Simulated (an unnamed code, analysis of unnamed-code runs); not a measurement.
Records of electronic-structure calculations.

**P2Ir (P2_1/c), nudged elastic band: Li_i hop between interstitial places (q = +1)**

The cell holds 49 atoms: 32 P, 16 Ir and 1 Li. Its edges and angles: a = 11.229 Å, b = 8.765 Å, c = 11.229 Å, α = 110.7°, β = 117.7°, γ = 109.3°. It derives from P2Ir (space group P2_1/c). Nearest the centre at fractional (0.742, 0.390, 0.394): P4 at 1.21 Å, Li49 at 1.76 Å, Ir36 at 1.91 Å, Ir39 at 2.29 Å, P7 at 2.41 Å, P13 at 2.59 Å, P27 at 2.59 Å, P24 at 2.76 Å. The cell carries charge +1.

| Item | Value |
| --- | --- |
| method | plane-wave PAW DFT, r2SCAN; relaxation of all atoms of a defect supercell at fixed charge in a uniform background (and 2 further levels or steps) |
| program | unnamed code |
| settings of one run | cutoff 500 eV, 1×1×1 k-mesh, hop length ideal 3.42422 Å |
| cost | 5 runs, 14 min in all on 4 threads of Arm Neoverse V1, shared host (the runs of this entry) |
| notes | The cell carries charge +1 in a uniform background. One k-point samples the zone, so gaps and level spacings can miss the band edges. Limits: sampling at the zone centre alone can move energies of charged and open-shell states by tenths of an eV or more in cells of this size; periodic copies of the defect are only 8.8 Å apart; spin–orbit coupling, which can matter with heavy atoms, is left out. |
| barrier forward | 1.97 eV |
| barrier backward | 1.97 eV |
| end less start | 0.00 eV |
| hop length | 3.21 Å |
| band iterations, as the log counts them | 9 |

The top of the band lies 1.97 eV above the start and 1.97 eV above the end, which are alike in energy and neighbours. With an assumed prefactor of 1e13 per second it gives one hop a second along this one path at about 760 K; whether such hops link up through the crystal wasn't checked.

[Hosts, paths, dates, database ids (printed as entryN), source tags and the programs' standing remarks are cut or masked in the printed files.]
